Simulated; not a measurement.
# V_N-V_Al (+2) in a 54-atom cell of AlN (F-43m)

One charge state (+2) of a complex in AlN (F-43m), run in a cell of 54 host atoms with 1 N and 1 Al taken out.

Method: plane-wave PAW DFT, r2SCAN; relaxation and single points of a defect supercell at fixed charge in a uniform background.

## (1) Starting point

The cell holds 52 atoms: 26 Al and 26 N. Its edges and angles: a = 9.270 Å, b = 9.270 Å, c = 9.270 Å, α = 60.0°, β = 60.0°, γ = 60.0°. It derives from AlN (space group F-43m). Nearest the centre at fractional (0.375, 0.375, 0.542): N12 at 2.38 Å, N24 at 2.38 Å, Al31 at 2.38 Å, Al43 at 2.38 Å, Al27 at 2.38 Å, N28 at 2.38 Å, N10 at 3.23 Å, N16 at 3.23 Å. The cell carries charge +2.

As a file:

```xyz
52
Lattice="0.0000 6.5546 6.5546 6.5546 0.0000 6.5546 6.5546 6.5546 0.0000" Properties=species:S:1:pos:R:3 pbc="T T T"
Al    0.0000    0.0000    0.0000
N     1.0924    1.0924    1.0924
Al    2.1849    2.1849    0.0000
N     3.2773    3.2773    1.0924
Al    4.3698    4.3698    0.0000
N     5.4622    5.4622    1.0924
Al    2.1849    0.0000    2.1849
N     3.2773    1.0924    3.2773
Al    4.3698    2.1849    2.1849
N     5.4622    3.2773    3.2773
Al    6.5546    4.3698    2.1849
N     7.6471    5.4622    3.2773
Al    4.3698    0.0000    4.3698
N     5.4622    1.0924    5.4622
Al    6.5546    2.1849    4.3698
N     7.6471    3.2773    5.4622
Al    8.7395    4.3698    4.3698
N     9.8320    5.4622    5.4622
Al    0.0000    2.1849    2.1849
N     1.0924    3.2773    3.2773
Al    2.1849    4.3698    2.1849
N     3.2773    5.4622    3.2773
Al    4.3698    6.5546    2.1849
N     5.4622    7.6471    3.2773
Al    2.1849    2.1849    4.3698
N     3.2773    3.2773    5.4622
Al    4.3698    4.3698    4.3698
N     7.6471    7.6471    5.4622
Al    4.3698    2.1849    6.5546
N     5.4622    3.2773    7.6471
Al    6.5546    4.3698    6.5546
N     7.6471    5.4622    7.6471
Al    8.7395    6.5546    6.5546
N     9.8320    7.6471    7.6471
Al    0.0000    4.3698    4.3698
N     1.0924    5.4622    5.4622
Al    2.1849    6.5546    4.3698
N     3.2773    7.6471    5.4622
Al    4.3698    8.7395    4.3698
N     5.4622    9.8320    5.4622
Al    2.1849    4.3698    6.5546
N     3.2773    5.4622    7.6471
Al    4.3698    6.5546    6.5546
N     5.4622    7.6471    7.6471
Al    6.5546    8.7395    6.5546
N     7.6471    9.8320    7.6471
Al    4.3698    4.3698    8.7395
N     5.4622    5.4622    9.8320
Al    6.5546    6.5546    8.7395
N     7.6471    7.6471    9.8320
Al    8.7395    8.7395    8.7395
N     9.8320    9.8320    9.8320
```

Screening for the image-charge correction: ε∞ = 4.64, ε0 = 8.52, computed on the host (DFPT, PBEsol, on the r2SCAN cell), and a cell off the functional's own equilibrium shifts the ionic part.

The cell's shortest repeat is 9.3 Å.

## (2) Relaxation, r2SCAN

Each atom starts 0.05 Å or so off its site in a random direction: a symmetric start keeps its symmetry, and would miss off-centre moves and Jahn–Teller distortions. Forces are taken at one point at (¼, ¼, ¼). The cell holds 2 electrons fewer than the neutral one, with a uniform background that keeps it neutral on the whole.

qp2.relax/input.yaml

```yaml
crystal:
  lattice:
    - [0.0, 6.55463774, 6.55463774]
    - [6.55463774, 0.0, 6.55463774]
    - [6.55463774, 6.55463774, 0.0]
  atoms:
    - { symbol: Al, position: [0.0, 0.0, 0.0] }
    - { symbol: "N", position: [0.08333333, 0.08333333, 0.08333333] }
    - { symbol: Al, position: [0.0, 0.0, 0.33333333] }
    - { symbol: "N", position: [0.08333333, 0.08333333, 0.41666667] }
    - { symbol: Al, position: [0.0, 0.0, 0.66666667] }
    - { symbol: "N", position: [0.08333333, 0.08333333, 0.75] }
    - { symbol: Al, position: [0.0, 0.33333333, 0.0] }
    - { symbol: "N", position: [0.08333333, 0.41666667, 0.08333333] }
    - { symbol: Al, position: [0.0, 0.33333333, 0.33333333] }
    - { symbol: "N", position: [0.08333333, 0.41666667, 0.41666667] }
    - { symbol: Al, position: [0.0, 0.33333333, 0.66666667] }
    - { symbol: "N", position: [0.08333333, 0.41666667, 0.75] }
    - { symbol: Al, position: [0.0, 0.66666667, 0.0] }
    - { symbol: "N", position: [0.08333333, 0.75, 0.08333333] }
    - { symbol: Al, position: [0.0, 0.66666667, 0.33333333] }
    - { symbol: "N", position: [0.08333333, 0.75, 0.41666667] }
    - { symbol: Al, position: [0.0, 0.66666667, 0.66666667] }
    - { symbol: "N", position: [0.08333333, 0.75, 0.75] }
    - { symbol: Al, position: [0.33333333, 0.0, 0.0] }
    - { symbol: "N", position: [0.41666667, 0.08333333, 0.08333333] }
    - { symbol: Al, position: [0.33333333, 0.0, 0.33333333] }
    - { symbol: "N", position: [0.41666667, 0.08333333, 0.41666667] }
    - { symbol: Al, position: [0.33333333, 0.0, 0.66666667] }
    - { symbol: "N", position: [0.41666667, 0.08333333, 0.75] }
    - { symbol: Al, position: [0.33333333, 0.33333333, 0.0] }
    - { symbol: "N", position: [0.41666667, 0.41666667, 0.08333333] }
    - { symbol: Al, position: [0.33333333, 0.33333333, 0.33333333] }
    - { symbol: "N", position: [0.41666667, 0.41666667, 0.75] }
    - { symbol: Al, position: [0.33333333, 0.66666667, 0.0] }
    - { symbol: "N", position: [0.41666667, 0.75, 0.08333333] }
    - { symbol: Al, position: [0.33333333, 0.66666667, 0.33333333] }
    - { symbol: "N", position: [0.41666667, 0.75, 0.41666667] }
    - { symbol: Al, position: [0.33333333, 0.66666667, 0.66666667] }
    - { symbol: "N", position: [0.41666667, 0.75, 0.75] }
    - { symbol: Al, position: [0.66666667, 0.0, 0.0] }
    - { symbol: "N", position: [0.75, 0.08333333, 0.08333333] }
    - { symbol: Al, position: [0.66666667, 0.0, 0.33333333] }
    - { symbol: "N", position: [0.75, 0.08333333, 0.41666667] }
    - { symbol: Al, position: [0.66666667, 0.0, 0.66666667] }
    - { symbol: "N", position: [0.75, 0.08333333, 0.75] }
    - { symbol: Al, position: [0.66666667, 0.33333333, 0.0] }
    - { symbol: "N", position: [0.75, 0.41666667, 0.08333333] }
    - { symbol: Al, position: [0.66666667, 0.33333333, 0.33333333] }
    - { symbol: "N", position: [0.75, 0.41666667, 0.41666667] }
    - { symbol: Al, position: [0.66666667, 0.33333333, 0.66666667] }
    - { symbol: "N", position: [0.75, 0.41666667, 0.75] }
    - { symbol: Al, position: [0.66666667, 0.66666667, 0.0] }
    - { symbol: "N", position: [0.75, 0.75, 0.08333333] }
    - { symbol: Al, position: [0.66666667, 0.66666667, 0.33333333] }
    - { symbol: "N", position: [0.75, 0.75, 0.41666667] }
    - { symbol: Al, position: [0.66666667, 0.66666667, 0.66666667] }
    - { symbol: "N", position: [0.75, 0.75, 0.75] }
  host:
    repeats: [3, 3, 3]
    atoms:
      - { symbol: Al, position: [0.0, 0.0, 0.0] }
      - { symbol: "N", position: [0.25, 0.25, 0.25] }
total_charge: 2
basis:
  ecutwfc: 500
  xc_grid: 2
hamiltonian:
  xc: r2scan
kpoints:
  mp_grid: { grid: [1, 1, 1], shift: [0.25, 0.25, 0.25] }
scf:
  occupations: { method: fixed }
  max_iter: 60
output:
  forces: true
  charged_corrections:
    epsilon: 4.64
    static_epsilon: 8.52
    defect_position: [0.375, 0.375, 0.541667]
relax:
  f_tol: 0.02
  max_steps: 80
  random_displacement: { amplitude: 0.05, seed: 3567 }
checkpoint:
  write: "../qp2.relax.run"
  compress: false
  write_wavefunctions: true
  write_every: 100000
```

On the command line:

```sh
$ dft run input.yaml --threads 4 --pin off --max-ram 7536MiB --backend cpu --events-out ev --progress --plain --runs-dir out
```

Numbers of over 12 decimals in the logs are rounded to 6 here.

Log:

```text
[... repeated set-up lines and file paths are left out, and long positions are rounded to six places ...]
Engine: dft, aarch64-unknown-linux-gnu
Pseudopotentials: kind: paw
Pseudopotential: Al, paw, valence charge 3, recommended cutoff 500 eV (meta_gga), Al.paw
Pseudopotential: N, paw, valence charge 5, recommended cutoff 500 eV (meta_gga), N.paw
Functional definition: r2SCAN
  parameter k0 = 0.174
  parameter k1 = 0.065
  parameter a1 = 4.9479
  exchange = r2scan_x(k0 = k0, k1 = k1, a1 = a1)
  correlation = r2scan_c
Crystal: 52 atoms, lattice volume = 563.217 Å³
Basis set: ecut = 500 eV, 14331 PW (Γ), exchange–correlation on 144×144×144 points (8 copies of the dense FFT grid, shifted against one another)
Bands: 155, of which v1, the nominal top of the filled ones, is band 103 counted from 1 (102 counted from 0)
Symmetry: 1 space group operations
k-points: 1
Non-local potential: Al, projectors of the file, l = 0: 2, l = 1: 2, l = 2: 1
Non-local potential: N, projectors of the file, l = 0: 2, l = 1: 2, l = 2: 1
PAW form: soft (Blöchl's): semilocal exchange-correlation on the pseudo side does not see the compensation charge
PAW frozen core: Al, regenerated for the run's functional (the file was generated under x = pbe(κ = 0.804, μ = 0.219515), c = pbe(β = 0.066725))
PAW frozen core: N, regenerated for the run's functional (the file was generated under x = pbe(κ = 0.804, μ = 0.219515), c = pbe(β = 0.066725))
PAW one-centre angular grid: Al, 302 points (default); XC on 160 Gauss nodes
PAW one-centre angular grid: N, 302 points (default); XC on 160 Gauss nodes
Initial density: superposition of atomic densities (neutral atoms scaled as one to the charged cell's electrons: chi_scale 0, normalization atom), corrected by the library's trained network
Initial wavefunctions: pseudopotential atomic-orbital guess
Functional: x = r2scan, c = r2scan; τ floored in thin density (d = 2e-4 eV/Å³)
SCF iter   1: F=—  HF=-24141.174633 eV  |F-HF|=—  |Δ(HF+E_count)|=         —  Δρ=3.09e-2  dr2=1.02e1  dr2_τ=4.75e0  ethr=1.77e-3  ⟨swp⟩=5.0  Hψ=534  notcnv=0  defer=50
preconditioner: auto → Resta (q_TF=auto, 2.307 Å⁻¹)  ε∞=3.6  [insulator: Δε(μ)=0.331 eV  Ē_g=13.896 eV  n_scr=112 (ndim 8)  ℏωp=22.5 eV  f_vac=0.000  ε∞_Penn≈3.6]
SCF iter   2: F=—  HF=-24141.245024 eV  |F-HF|=—  |Δ(HF+E_count)|=   7.04e-2  Δρ=3.19e-2  dr2=9.53e0  dr2_τ=8.13e-1  ethr=1.77e-3  ⟨swp⟩=2.0  Hψ=263  notcnv=0  defer=50
SCF iter   3: F=—  HF=-24141.092652 eV  |F-HF|=—  |Δ(HF+E_count)|=   1.52e-1  Δρ=2.12e-2  dr2=4.53e0  dr2_τ=3.26e-1  ethr=1.77e-3  ⟨swp⟩=3.0  Hψ=245  notcnv=0  defer=50
SCF iter   4: F=—  HF=-24140.793383 eV  |F-HF|=—  |Δ(HF+E_count)|=   2.99e-1  Δρ=1.91e-2  dr2=4.42e0  dr2_τ=1.36e-1  ethr=1.77e-3  ⟨swp⟩=2.0  Hψ=109  notcnv=0  defer=50
SCF iter   5: F=—  HF=-24140.509981 eV  |F-HF|=—  |Δ(HF+E_count)|=   2.83e-1  Δρ=1.05e-2  dr2=9.70e-1  dr2_τ=3.48e-2  ethr=1.77e-3  ⟨swp⟩=2.0  Hψ=109  notcnv=0  defer=48
SCF iter   6: F=—  HF=-24140.597305 eV  |F-HF|=—  |Δ(HF+E_count)|=   8.73e-2  Δρ=2.54e-2  dr2=6.96e0  dr2_τ=2.82e-1  ethr=4.71e-4  ⟨swp⟩=2.0  Hψ=168  notcnv=0  defer=50  recentre
SCF iter   7: F=—  HF=-24140.461470 eV  |F-HF|=—  |Δ(HF+E_count)|=   1.36e-1  Δρ=7.09e-3  dr2=5.39e-1  dr2_τ=1.82e-2  ethr=4.71e-4  ⟨swp⟩=2.0  Hψ=109  notcnv=0  defer=48
SCF iter   8: F=—  HF=-24140.506798 eV  |F-HF|=—  |Δ(HF+E_count)|=   4.53e-2  Δρ=2.17e-2  dr2=5.00e0  dr2_τ=1.63e-1  ethr=2.61e-4  ⟨swp⟩=2.0  Hψ=108  notcnv=0  defer=48  recentre
SCF iter   9: F=—  HF=-24140.464362 eV  |F-HF|=—  |Δ(HF+E_count)|=   4.24e-2  Δρ=6.96e-3  dr2=5.01e-1  dr2_τ=1.60e-2  ethr=2.61e-4  ⟨swp⟩=2.0  Hψ=109  notcnv=0  defer=48
SCF iter  10: F=—  HF=-24140.436143 eV  |F-HF|=—  |Δ(HF+E_count)|=   2.82e-2  Δρ=4.87e-3  dr2=2.42e-1  dr2_τ=7.62e-3  ethr=2.43e-4  ⟨swp⟩=2.0  Hψ=108  notcnv=0  defer=48
SCF iter  11: F=—  HF=-24140.443958 eV  |F-HF|=—  |Δ(HF+E_count)|=   7.81e-3  Δρ=5.27e-3  dr2=2.98e-1  dr2_τ=9.08e-3  ethr=1.18e-4  ⟨swp⟩=2.0  Hψ=108  notcnv=0  defer=48
SCF iter  12: F=—  HF=-24140.429068 eV  |F-HF|=—  |Δ(HF+E_count)|=   1.49e-2  Δρ=2.78e-3  dr2=8.26e-2  dr2_τ=2.44e-3  ethr=1.18e-4  ⟨swp⟩=1.0  Hψ=107  notcnv=0  defer=48
SCF iter  13: F=—  HF=-24140.425838 eV  |F-HF|=—  |Δ(HF+E_count)|=   3.23e-3  Δρ=2.01e-3  dr2=4.28e-2  dr2_τ=1.27e-3  ethr=4.01e-5  ⟨swp⟩=1.0  Hψ=107  notcnv=0  defer=48
SCF iter  14: F=—  HF=-24140.424424 eV  |F-HF|=—  |Δ(HF+E_count)|=   1.41e-3  Δρ=1.52e-3  dr2=2.51e-2  dr2_τ=7.60e-4  ethr=2.08e-5  ⟨swp⟩=1.0  Hψ=107  notcnv=0  defer=48
SCF iter  15: F=—  HF=-24140.423943 eV  |F-HF|=—  |Δ(HF+E_count)|=   4.81e-4  Δρ=4.84e-4  dr2=2.53e-3  dr2_τ=8.00e-5  ethr=1.22e-5  ⟨swp⟩=1.0  Hψ=107  notcnv=0  defer=48
SCF iter  16: F=—  HF=-24140.423757 eV  |F-HF|=—  |Δ(HF+E_count)|=   1.86e-4  Δρ=5.52e-4  dr2=3.20e-3  dr2_τ=1.41e-4  ethr=1.23e-6  ⟨swp⟩=1.0  Hψ=155  notcnv=0  defer=48
SCF iter  17: F=—  HF=-24140.423693 eV  |F-HF|=—  |Δ(HF+E_count)|=   6.37e-5  Δρ=2.28e-4  dr2=5.48e-4  dr2_τ=3.46e-6  ethr=1.23e-6  ⟨swp⟩=1.0  Hψ=107  notcnv=0  defer=48
SCF iter  18: F=—  HF=-24140.423683 eV  |F-HF|=—  |Δ(HF+E_count)|=   1.07e-5  Δρ=5.23e-5  dr2=2.68e-5  dr2_τ=4.23e-7  ethr=2.66e-7  ⟨swp⟩=1.0  Hψ=107  notcnv=0  defer=48
SCF iter  19: F=—  HF=-24140.423683 eV  |F-HF|=—  |Δ(HF+E_count)|=   6.77e-7  Δρ=6.70e-5  dr2=4.84e-5  dr2_τ=1.86e-6  ethr=1.30e-8  ⟨swp⟩=1.0  Hψ=107  notcnv=0  defer=48
SCF iter  20: F=-24140.423682 eV  HF=-24140.423682 eV  |F-HF|=3.87e-7  |Δ(HF+E_count)|=   1.03e-6  Δρ=7.37e-6  dr2=4.88e-7  dr2_τ=4.00e-8  ethr=4.85e-9  ⟨swp⟩=2.0  Hψ=304  notcnv=0
SCF 1 converged in 20 iterations: F = -24140.423682 eV  dr2 = 4.88e-7
  greatest PAW one-centre occupation: 0.808 electrons in one spin orbital (limit 2), on the N atom at site 23 (counted from 0), in its partial waves of l = 0
relax step   1: F+E_penalty+E_count = -24140.42368182 eV  Δ(F+E_penalty+E_count) = +0.000e0 eV  max|allowed force component| = 2.281e0 eV/Å  Δτ_max = 0.0000 Å  (20 SCF iters, dr2 threshold 1.00e-5 eV, accepted)
[... the SCF cycles and remarks between the steps are left out from here to the last step ...]
relax step   2: F+E_penalty+E_count = -24142.85742367 eV  Δ(F+E_penalty+E_count) = -2.434e0 eV  max|allowed force component| = 1.447e0 eV/Å  Δτ_max = 0.1884 Å  (16 SCF iters, dr2 threshold 1.00e-4 eV, accepted)
relax step   3: F+E_penalty+E_count = -24143.88546765 eV  Δ(F+E_penalty+E_count) = -1.028e0 eV  max|allowed force component| = 8.305e-1 eV/Å  Δτ_max = 0.1985 Å  (14 SCF iters, dr2 threshold 1.00e-4 eV, accepted)
relax step   4: F+E_penalty+E_count = -24144.01401084 eV  Δ(F+E_penalty+E_count) = -1.285e-1 eV  max|allowed force component| = 4.869e-1 eV/Å  Δτ_max = 0.1182 Å  (13 SCF iters, dr2 threshold 1.00e-4 eV, accepted)
relax step   5: F+E_penalty+E_count = -24144.05661654 eV  Δ(F+E_penalty+E_count) = -4.261e-2 eV  max|allowed force component| = 2.028e-1 eV/Å  Δτ_max = 0.1036 Å  (11 SCF iters, dr2 threshold 7.81e-5 eV, accepted)
relax step   6: F+E_penalty+E_count = -24144.07052060 eV  Δ(F+E_penalty+E_count) = -1.390e-2 eV  max|allowed force component| = 1.552e-2 eV/Å  Δτ_max = 0.0384 Å  (11 SCF iters, dr2 threshold 7.14e-6 eV, accepted)
iter 1 solved again at ethr=1.75e-9 eV; its pass at ethr=3.10e-3 eV (dr2=3.61e-6 eV) is discarded
SCF iter   1: F=—  HF=-24144.070524 eV  |F-HF|=—  |Δ(HF+E_count)|=         —  Δρ=1.91e-5  dr2=3.61e-6  dr2_τ=7.01e-8  ethr=1.75e-9  ⟨swp⟩=1.0  Hψ=367  notcnv=0  defer=44
SCF iter   2: F=—  HF=-24144.070531 eV  |F-HF|=—  |Δ(HF+E_count)|=   7.20e-6  Δρ=2.03e-4  dr2=4.13e-4  dr2_τ=1.62e-5  ethr=1.75e-9  ⟨swp⟩=2.0  Hψ=191  notcnv=0  defer=44  recentre
SCF iter   3: F=—  HF=-24144.070524 eV  |F-HF|=—  |Δ(HF+E_count)|=   7.27e-6  Δρ=4.31e-6  dr2=1.67e-7  dr2_τ=7.61e-9  ethr=1.75e-9  ⟨swp⟩=2.0  Hψ=191  notcnv=0  defer=44
SCF iter   4: F=-24144.070524 eV  HF=-24144.070524 eV  |F-HF|=1.17e-8  |Δ(HF+E_count)|=   5.69e-9  Δρ=1.85e-6  dr2=2.54e-8  dr2_τ=1.16e-9  ethr=4.85e-11  ⟨swp⟩=3.0  Hψ=363  notcnv=0
SCF 7 converged in 4 iterations: F = -24144.070524 eV  dr2 = 2.54e-8
relax step   7: F+E_penalty+E_count = -24144.07052363 eV  Δ(F+E_penalty+E_count) = -3.034e-6 eV  max|allowed force component| = 1.643e-2 eV/Å  Δτ_max = 0.0000 Å  (4 SCF iters, accepted)
NSCF: frozen V_eff on 1 k-points
the band table was solved once a step of the walk had ended and its energy, with any forces and stress, was formed, with the checks that follow a solve (944 applications of the Hamiltonian). They found nothing against the state; [...]
iter 1 solved again at ethr=1.23e-11 eV; its pass at ethr=3.10e-3 eV (dr2=2.54e-8 eV) is discarded
SCF iter   1: F=—  HF=-24144.070524 eV  |F-HF|=—  |Δ(HF+E_count)|=         —  Δρ=1.85e-6  dr2=2.54e-8  dr2_τ=1.16e-9  ethr=1.23e-11  ⟨swp⟩=1.0  Hψ=433  notcnv=0
SCF iter   2: F=—  HF=-24144.070524 eV  |F-HF|=—  |Δ(HF+E_count)|=   2.74e-8  Δρ=1.03e-5  dr2=1.03e-6  dr2_τ=4.40e-8  ethr=1.23e-11  ⟨swp⟩=3.0  Hψ=342  notcnv=0  recentre
SCF iter   3: F=-24144.070524 eV  HF=-24144.070524 eV  |F-HF|=1.59e-8  |Δ(HF+E_count)|=   2.55e-8  Δρ=1.74e-6  dr2=2.53e-8  dr2_τ=1.14e-9  ethr=1.23e-11  ⟨swp⟩=2.0  Hψ=353  notcnv=0
SCF 8 converged in 3 iterations: F = -24144.070524 eV  dr2 = 2.53e-8
NSCF: frozen V_eff on 1 k-points
the band table was solved once a step of the walk had ended and its energy, with any forces and stress, was formed, with the checks that follow a solve (627 applications of the Hamiltonian). They found nothing against the state; [...]
SCF converged after 3 iterations
Free energy (F): -24144.070524 eV
Harris-Foulkes:  -24144.070524 eV  (|F-HF|=1.59e-8)
Internal energy: -24144.070524 eV  (E = F + TS)
E sigma→0 (E₀):  -24144.070524 eV
Fermi energy:    7.041062 eV
--- Per-component energies (eV) ---
  E_band       = 198.321691
  E_kinetic    = 4146.636837
  E_local      = -6467.649390  (includes V_loc(G=0)·N_el)
  E_nonlocal   = 1412.103611
  E_hartree    = 2308.572482
  E_xc         = -2546.108278
  E_vxc        = -3064.902309  (∫ρ·V_xc dr)
  E_paw        = -15663.324476  (= ΣΔE_a)
  E_vpaw       = -610.483003  (= ΣTr[D̂ρ^β])
  E_aug_tail   = 0.000430  (compensation charges beyond the density's cutoff)
  E_vtau       = 165.470997  (kinetic-family band-sum trace: ∫τ·v_τ [+ j·A + Jᵃ·Aᵃ] dr)
  E_ewald      = -7331.970251
  E_core_change = -2.331488  (= ΣΔE_core)
  E_smearing   = -0.000000  (= −TS)
  E_closure    = 0.000000  (closes the sum)
  E_deformation_potential = 33.122371  (in the stress; not in F)
  Σ components = -24144.070524   (vs F -24144.070524, Δ=0.00e0)
--- Forces (eV/Å), atoms counted from 1 ---
  atom   1  Al    -0.00446284     0.00564559    -0.00525985
  atom   2  N     -0.00139188     0.00780673    -0.00613550
  [... 7 atoms left out ...]
  atom  10  N     -0.00847675     0.00577340    -0.00051798
  atom  11  Al     0.00903071    -0.00259920     0.00565007
  atom  12  N     -0.00124664     0.00139895    -0.00342396
  [... 9 atoms left out ...]
  atom  22  N      0.00363756     0.00656396    -0.00124997
  atom  23  Al    -0.01016081    -0.01626393    -0.00884879
  atom  24  N     -0.00273605     0.00246477     0.00605802
  [... 2 atoms left out ...]
  atom  27  Al     0.00568822    -0.01008737    -0.00072615
  atom  28  N     -0.00177538     0.01135550    -0.00512803
  [... 2 atoms left out ...]
  atom  31  Al    -0.00256861    -0.00904362     0.00653228
  [... 11 atoms left out ...]
  atom  43  Al    -0.00576708    -0.00675120     0.00907161
  [... 9 atoms left out ...]
  max |Σ_I F_I| component: 3.55e-2 eV/Å
--- Charged-cell corrections in eV (Makov–Payne, q = +2.000 e, ε = 8.520) ---
  F (periodic)     = -24144.070524  (uncorrected; the corrections below are reported, never added to it)
  E_corr1          = +1.182197  (monopole, q²α_M/2εL)
  F Makov-Payne    = -24142.888327  (F + E_corr1; no measured alignment; for a localised charge, not one spread in a band: unchecked)
  no potential alignment in this run, which stands beside a crystal: run the host's input off dft write-host-input, and read the two finished runs by dft place-levels (neither reads a slab, a wire or a sheet, whose cell leaves a vacuum)
--- Band table (eV) ---
  k-point 0: bands = ["-9.4062", "-8.7435", "-8.4830", "-8.3205", [... 147 left out ...] "17.5391", "17.6192", "17.6684", "17.6838"]
--- Relaxed structure (7 steps of the walk, 7 accepted, 0 SCFs on fresh bases) ---
  F+E_penalty+E_count = -24144.07052363 eV   max|allowed force component| = 1.643e-2 eV/Å
  atoms:
    - { symbol: Al, position: [-0.000269, -0.000269, -0.000638] }
    - { symbol: N, position: [0.083587, 0.082910, 0.084370] }
    [... 7 atoms left out ...]
    - { symbol: N, position: [0.082598, 0.418203, 0.418463] }
    - { symbol: Al, position: [0.001321, 0.330838, 0.669504] }
    - { symbol: N, position: [0.064007, 0.425966, 0.755983] }
    [... 9 atoms left out ...]
    - { symbol: N, position: [0.416628, 0.082315, 0.417552] }
    - { symbol: Al, position: [0.329179, -0.002921, 0.667739] }
    - { symbol: N, position: [0.429882, 0.041997, 0.760220] }
    [... 2 atoms left out ...]
    - { symbol: Al, position: [0.316780, 0.317106, 0.319844] }
    - { symbol: N, position: [0.422759, 0.430425, 0.757146] }
    [... 2 atoms left out ...]
    - { symbol: Al, position: [0.317435, 0.710184, 0.322158] }
    [... 11 atoms left out ...]
    - { symbol: Al, position: [0.712640, 0.317976, 0.319818] }
    [... 9 atoms left out ...]
```

The job ended after 81 s (4 threads of Arm Neoverse V1, shared host; peak memory 1.1 GiB).

Step by step:

```csv
step,energy less that of the first step (eV),largest force component (eV/Å)
1,0.0000,2.2807
2,-2.4337,1.4467
3,-3.4618,0.8305
4,-3.5903,0.4869
5,-3.6329,0.2028
6,-3.6468,0.0155
7,-3.6468,0.0164
```

The atoms that moved most (Å, from the sites as typed, ahead of the random displacement, the mean shift of all atoms taken out):

```csv
atom,dx,dy,dz,length
Al27,-0.196,-0.200,-0.215,0.353
Al43,-0.191,0.210,0.201,0.347
Al31,0.210,-0.181,0.181,0.331
N24,-0.205,0.151,-0.184,0.314
N28,0.136,0.084,0.130,0.206
N12,0.099,-0.091,-0.066,0.149
Al7,-0.031,0.025,0.041,0.057
Al25,-0.029,-0.048,-0.010,0.057
```

The largest force component ends at 0.0164 eV/Å, within the tolerance of 0.02 eV/Å. The energy fell by 3.65 eV, counted from the randomly displaced start.

The atoms nearest to the centre after the run:

```csv
atom,distance (Å)
N12,2.516
N28,2.567
N24,2.664
Al31,2.680
Al43,2.702
Al27,2.704
N10,3.219
Al17,3.221
N38,3.224
Al11,3.225
N44,3.228
Al33,3.234
N22,3.235
Al45,3.237
N16,3.239
N32,3.249
```

(Continued in part 2 of 2.)

[Logs are printed without paths, hosts, clocks, repeated set-up lines and the standing remarks that a program may print on its own settings, such as how far it seeks lower states.]

[Hosts, paths, dates, database ids (printed as entryN), source tags and the programs' standing remarks are cut or masked in the printed files.]

[A defect's name tells the site on which it was built; relaxed atoms can leave that site.]

[For some hosts the program warned that the k-mesh of the response run may be too coarse for force constants and the static dielectric constant; such warnings are not shown here.]
